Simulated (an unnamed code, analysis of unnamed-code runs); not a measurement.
# A hop of Li in Li6Br3N (P2_1/c), charge −1, part 4 of 4

Aim: the barrier of one jump in Li6Br3N (P2_1/c) at charge −1: V_Li hop (2.7 Å). The model is a cell of 40 host atoms with 1 Li taken out; Li is the atom that moves.

unnamed code; plane-wave PAW DFT, PBEsol; nudged elastic band between two relaxed defect structures at fixed charge in a uniform background.

So far, barrier forward (eV): step 4 (nudged elastic band, charge −1) 0.0799.

**5. Single point at the top of the path, PBEsol**

A single point at the top of the band gives the levels near the gap and the populations there.

This step: plane-wave PAW DFT, PBEsol; single point of a defect supercell on a structure of the PBEsol path.

The input, qm1.top.probe/input.yaml:

```yaml
crystal:
  lattice:
    - [6.16672471, 6.29991558, -0.01161901]
    - [-6.16672471, 6.29991558, 0.01161901]
    - [-6.12768378, 0.0, 8.88140991]
  atoms:
    - { symbol: Li, position: [0.36944615, 0.07881501, 0.70002317] }
    - { symbol: Li, position: [0.86252665, 0.58654907, 0.70138672] }
    - { symbol: Li, position: [0.0034041, 0.80652044, 0.9577846] }
    - { symbol: Li, position: [0.56733543, 0.29946636, 0.982026] }
    - { symbol: Li, position: [0.4372576, 0.68038081, 0.03240288] }
    - { symbol: Li, position: [0.97023093, 0.19645802, 0.02255857] }
    - { symbol: Li, position: [0.94133611, 0.73943679, 0.4631725] }
    - { symbol: Li, position: [0.05186046, 0.31706409, 0.51476086] }
    - { symbol: Li, position: [0.55230742, 0.79785159, 0.52605394] }
    - { symbol: Li, position: [0.31860602, 0.3934192, 0.03861038] }
    - { symbol: Li, position: [0.83446353, 0.92625833, 0.07761527] }
    - { symbol: Li, position: [0.34029893, 0.60395474, 0.79888981] }
    - { symbol: Li, position: [0.80316191, 0.11490856, 0.79437575] }
    - { symbol: Li, position: [0.36462329, 0.40614004, 0.54907638] }
    - { symbol: Li, position: [0.82491599, 0.92817164, 0.56976271] }
    - { symbol: Li, position: [0.19442605, 0.39171961, 0.3067298] }
    - { symbol: Li, position: [0.62966217, 0.93577599, 0.2963673] }
    - { symbol: Li, position: [0.17865506, 0.89044503, 0.18993121] }
    - { symbol: Li, position: [0.65950976, 0.37384064, 0.21830093] }
    - { symbol: Li, position: [0.14607953, 0.07162611, 0.90832035] }
    - { symbol: Li, position: [0.68091406, 0.58178117, 0.96869564] }
    - { symbol: Li, position: [0.19581328, 0.07997149, 0.44075832] }
    - { symbol: Li, position: [0.68421081, 0.59204528, 0.43103175] }
    - { symbol: Br, position: [0.35511996, 0.1083735, 0.25539055] }
    - { symbol: Br, position: [0.85151858, 0.62006462, 0.25780084] }
    - { symbol: Br, position: [0.12548973, 0.39148471, 0.75978605] }
    - { symbol: Br, position: [0.64064353, 0.87054258, 0.75697334] }
    - { symbol: Br, position: [0.14079303, 0.85874037, 0.77309468] }
    - { symbol: Br, position: [0.64587857, 0.38884389, 0.76019105] }
    - { symbol: Br, position: [0.37321521, 0.6208885, 0.25966209] }
    - { symbol: Br, position: [0.8622779, 0.1093996, 0.24009138] }
    - { symbol: Br, position: [0.00387617, 0.49246521, 0.01837975] }
    - { symbol: Br, position: [0.4916672, 0.00410541, -0.00433784] }
    - { symbol: Br, position: [0.25181504, 0.7468487, 0.5061608] }
    - { symbol: Br, position: [0.76426188, 0.24579041, 0.51041804] }
    - { symbol: "N", position: [0.24424339, 0.2485737, 0.50550564] }
    - { symbol: "N", position: [0.74919795, 0.76207423, 0.49941641] }
    - { symbol: "N", position: [-0.00961754, -0.00073616, -0.00650792] }
    - { symbol: "N", position: [0.50191905, 0.48836067, 0.00863458] }
total_charge: -1
basis:
  ecutwfc: 420
  xc_grid: 2
hamiltonian:
  xc: pbesol
kpoints:
  mp_grid: { grid: [1, 1, 1], shift: [0.25, 0.25, 0.25] }
scf:
  occupations: { method: fixed }
  max_iter: 60
output:
  forces: true
  eigenvalues: true
  eigenstates: { localisation: true }
  populations: true
  write_density: true
  write_potential: true
  volumetric_format: npy
  elf: true
checkpoint:
  write: "../qm1.top.probe.run"
  compress: false
  write_wavefunctions: false
  write_every: 100000
```

Command:

```bash
dft run input.yaml --threads 4 --pin off --max-ram 7536MiB --backend cpu --events-out ev --progress --plain --runs-dir out
```

Numbers of over 12 decimals in the logs are rounded to 6 here.

What it wrote:

```text
[...]
Crystal: 39 atoms, lattice volume = 689.186 Å³
Basis set: ecut = 420 eV, 13477 PW (Γ), exchange–correlation on 120×120×150 points (8 copies of the dense FFT grid, shifted against one another)
Bands: 126, of which v1, the nominal top of the filled ones, is band 87 counted from 1 (86 counted from 0)
Symmetry: 1 space group operations
[...]
k-points: 1
[...]
SCF iter   1: F=—  HF=-39058.727335 eV  |F-HF|=—  |Δ(HF+E_count)|=         —  Δρ=8.30e-3  dr2=5.91e-1  ethr=1.77e-3  ⟨swp⟩=6.0  Hψ=454  notcnv=0  defer=36
[...]
SCF iter  10: F=-39058.579499 eV  HF=-39058.579499 eV  |F-HF|=3.64e-9  |Δ(HF+E_count)|=   5.52e-8  Δρ=7.67e-7  dr2=6.55e-9  ethr=5.75e-11  ⟨swp⟩=23.0  Hψ=1230  notcnv=0
SCF 1 converged in 10 iterations: F = -39058.579499 eV  dr2 = 6.55e-9
[...]
SCF converged after 10 iterations
Free energy (F): -39058.579499 eV
[...]
atom  22  Li    -0.00113429     0.00056863    -0.00001402
  [... 1 atom left out ...]
  atom  24  Br     0.00048757     0.00014275    -0.00041053
  [... 5 atoms left out ...]
  atom  30  Br    -0.00033838     0.00005367    -0.00000733
  [... 1 atom left out ...]
  atom  32  Br     0.00021168    -0.00067668    -0.00005045
  [... 3 atoms left out ...]
  atom  36  N     -0.00071644    -0.00191482    -0.00049902
  [... 3 atoms left out ...]
  max |Σ_I F_I| component: 2.29e-5 eV/Å
--- Band table (eV) ---
[...]
--- Löwdin populations: 39 sites ---
  site symbol       q [e]
     0     Li      2.3688
     1     Li      2.3750
  [... 5 atoms left out ...]
     7     Li      2.3903
  [... 1 atom left out ...]
     9     Li      2.3754
  [... 3 atoms left out ...]
    13     Li      2.3614
  [... 1 atom left out ...]
    15     Li      2.3640
  [... 5 atoms left out ...]
    21     Li      2.3667
  [... 1 atom left out ...]
    23     Br      7.5139
  [... 5 atoms left out ...]
    29     Br      7.5131
  [... 1 atom left out ...]
    31     Br      7.5158
  [... 3 atoms left out ...]
    35      N      6.7497
  [... 3 atoms left out ...]
  spilling = 0.012618 (of n_electrons = 174.000000)
[key lines of the parts left out:]
Fermi energy:    3.803708 eV
```

Run time: 6.2 s. Hardware: 4 threads of Arm Neoverse V2, shared host; peak memory 0.83 GiB; 23 s of CPU time.

Read from the output:

* free energy: -39058.5795 eV

States next to the filling edge at the first k-point, on the run's own zero (eigenstates.tsv). The participation number counts the atoms that a state is spread over, of 39; bands count from 0.

```
spin  band  energy (eV)  occupation  participation  largest share on  share
both    81        2.986        2.00            6.5               N37   0.30
both    82        3.004        2.00            5.9               N38   0.33
both    83        3.068        2.00            5.4               N37   0.39
both    84        3.465        2.00            2.6               N36   0.59
both    85        3.531        2.00            2.6               N36   0.60
both    86        3.804        2.00            2.4               N36   0.63
both    87        6.278        0.00           37.9              Li19   0.03
both    88        6.704        0.00           30.8              Li15   0.06
both    89        6.802        0.00           33.3              Li23   0.05
both    90        6.930        0.00           27.3              Li11   0.07
both    91        7.016        0.00           28.8              Li20   0.08
```

Under PBEsol at one point at (¼, ¼, ¼), the highest filled state is spread over 2 of 39 atoms, and the lowest empty one, 2.47 eV above it, is spread over 38 of 39 atoms.

Löwdin populations of the atoms near the centre, and their excess over far atoms of the same element, which can also hold differences between inequivalent host sites (the log counts sites from 0):

```
atom  distance from the centre (Å)  electrons  excess
Li16                          0.87      2.364  -0.011
 N36                          1.46      6.750  -0.010
Li14                          2.04      2.361  -0.014
Li22                          2.31      2.367  -0.009
Br30                          2.65      7.513  -0.002
Br24                          2.95      7.514  -0.002
 Li8                          2.96      2.390   0.015
 Li1                          3.02      2.369  -0.006
```

Electrostatic potential energy in the bc plane at fractional x = 0.290, through the centre, with atoms of Li and Br and N within 0.45 Å of it. With pseudopotentials it is smooth inside the atoms' cores, unlike the true potential.

Ten even steps from '0' (-38 eV) to '9' (7 eV), each cell a mean:
```
9999999998668999999999999
9999999999999999999999999
9999999999999999999999999
9999999999999888999989999
9999999999999854689999999
9999999999999864479999999
9889999999999987789999999
9777999999999999999999999
9988999999999999888999999
9999989999999998633699999
9999723798789998300058999
8899820388668998500007999
8889986799888999851016999
9889999999999999998678999
9999999999999999999999999
9999999988899999999999999
8656899998899887899999999
8300389999999851268988899
8400058999999861027998899
9852168999999986347999999
9998889999999999888999999
9999999877789999999999999
9999999863368999999999999
9999999974247999999999999
```
Columns run along b (8.8 Å; values clipped at the 3rd and 97th percentile), rows up along c (10.8 Å). Atoms in or near the plane, at fractional coordinates: Li at (0.39, 0.04), Li at (0.60, 0.80), Br at (0.75, 0.51), N at (0.25, 0.51).

Valence density in the bc plane at fractional x = 0.290, through the centre, with atoms of Li and Br and N within 0.45 Å of it. It is the smooth field of the valence electrons, not physical close to the nuclei.

Values in e/Å³, 13 rows by 16 columns, each cell a mean:
```
0.1 0.1 0.0 0.0 0.1 0.1 0.2 0.2 0.1 0.1 0.1 0.1 0.1 0.1 0.1 0.1
0.1 0.1 0.1 0.1 0.1 0.2 0.1 0.1 0.1 0.1 0.1 0.1 0.2 0.2 0.1 0.1
0.0 0.0 0.0 0.0 0.1 0.2 0.2 0.1 0.1 0.8 0.7 0.1 0.2 0.3 0.2 0.1
0.1 0.1 0.0 0.0 0.0 0.1 0.1 0.1 0.0 0.2 0.3 0.1 0.1 0.1 0.1 0.1
0.1 0.2 0.2 0.2 0.1 0.1 0.0 0.0 0.0 0.1 0.3 0.3 0.2 0.1 0.0 0.0
0.1 0.2 0.7 1.6 1.1 0.3 0.1 0.1 0.1 0.2 0.8 1.0 0.9 0.4 0.1 0.0
0.1 0.1 0.4 1.4 1.8 0.7 0.2 0.1 0.0 0.1 0.5 1.0 1.0 0.9 0.2 0.1
0.1 0.1 0.1 0.2 0.3 0.2 0.1 0.1 0.0 0.0 0.1 0.3 0.5 0.4 0.2 0.1
0.3 0.4 0.3 0.1 0.1 0.1 0.1 0.1 0.2 0.3 0.2 0.1 0.1 0.1 0.1 0.1
0.6 1.1 1.0 0.5 0.1 0.0 0.0 0.1 0.4 0.9 1.0 0.5 0.2 0.1 0.1 0.2
0.3 0.8 1.0 0.8 0.2 0.1 0.0 0.0 0.2 0.5 0.9 0.7 0.3 0.1 0.0 0.1
0.0 0.1 0.2 0.2 0.1 0.1 0.2 0.0 0.0 0.1 0.2 0.2 0.1 0.1 0.0 0.0
0.0 0.0 0.0 0.0 0.0 0.5 3.4 0.8 0.0 0.0 0.0 0.0 0.0 0.0 0.0 0.0
```
Columns run along b (8.8 Å), rows up along c (10.8 Å). Atoms in or near the plane, at fractional coordinates: Li at (0.39, 0.04), Li at (0.60, 0.80), Br at (0.75, 0.51), N at (0.25, 0.51).

ELF in the bc plane at fractional x = 0.290, through the centre, with atoms of Li and Br and N within 0.45 Å of it. It is the smooth field of the valence electrons, not physical close to the nuclei.

Values in units of 1e-1, 13 rows by 16 columns, each cell a mean:
```
3.1 2.4 0.8 0.6 1.7 1.5 1.3 0.9 1.6 2.1 0.9 1.8 3.2 2.2 0.8 1.6
2.1 3.0 1.2 1.0 4.1 5.9 4.2 1.7 1.1 1.0 0.9 3.8 7.0 6.9 3.9 1.1
0.7 0.8 0.6 0.6 3.0 6.3 6.7 4.3 0.6 4.1 3.5 1.8 6.2 7.5 6.9 3.4
0.3 0.2 0.4 1.1 1.0 2.0 3.4 2.7 0.7 1.1 2.1 0.5 1.6 3.4 4.0 2.3
0.7 0.9 2.0 5.6 5.4 2.4 0.6 0.4 1.1 4.6 7.0 7.0 5.0 1.9 0.6 0.5
1.7 5.6 7.7 7.9 7.9 4.8 0.5 0.2 1.9 7.2 8.6 5.7 7.0 7.6 3.8 0.5
0.1 1.1 6.1 7.7 7.6 7.4 2.0 0.5 0.4 4.6 8.2 5.8 4.5 8.4 7.1 1.5
1.1 1.0 1.6 4.9 6.2 4.9 3.2 1.0 0.9 1.1 2.5 5.7 7.6 7.4 4.4 1.1
6.8 7.6 5.9 2.8 1.0 0.2 0.2 1.9 6.0 6.8 5.3 2.8 1.5 1.5 0.9 3.1
8.6 7.6 7.5 8.0 4.4 0.6 0.3 3.5 8.1 8.7 8.4 8.4 5.0 0.5 0.6 5.5
7.0 8.2 7.8 8.6 7.1 1.9 0.3 1.2 5.2 8.1 8.4 8.7 7.6 2.4 0.3 2.1
1.4 4.0 6.2 6.9 4.4 0.9 1.1 0.2 0.8 3.0 5.7 6.4 4.8 1.7 0.4 0.4
0.8 0.6 0.6 0.9 0.5 2.9 9.3 3.6 0.5 0.7 0.6 0.8 0.7 0.4 0.4 0.8
```
Columns run along b (8.8 Å), rows up along c (10.8 Å). Atoms in or near the plane, at fractional coordinates: Li at (0.39, 0.04), Li at (0.60, 0.80), Br at (0.75, 0.51), N at (0.25, 0.51).

The distance between the highest filled and the lowest empty level goes from 2.58 eV at the start to 2.47 eV at the top.

**6. Results**

```yaml
barrier_forward: 0.08 eV
barrier_backward: 0.06 eV
end_less_start: 0.02 eV
hop_length: 2.23 Å
band_iterations_as_the_log_counts_them: 21
```

The top of the band lies 0.08 eV above the start and 0.06 eV above the end. The order of the top as a saddle was not checked for all atoms, so a bent path could be lower. No image-charge correction is applied; it largely cancels along a path if the charge stays localised alike. What this leaves open: one k-point off the zone centre stands for the whole zone; periodic copies of the defect are only 8.8 Å apart.

[Logs are printed without paths, hosts, clocks, repeated set-up lines and the standing remarks that a program may print on its own settings, such as how far it seeks lower states.]

[Hosts, paths, dates, database ids (printed as entryN), source tags and the programs' standing remarks are cut or masked in the printed files.]
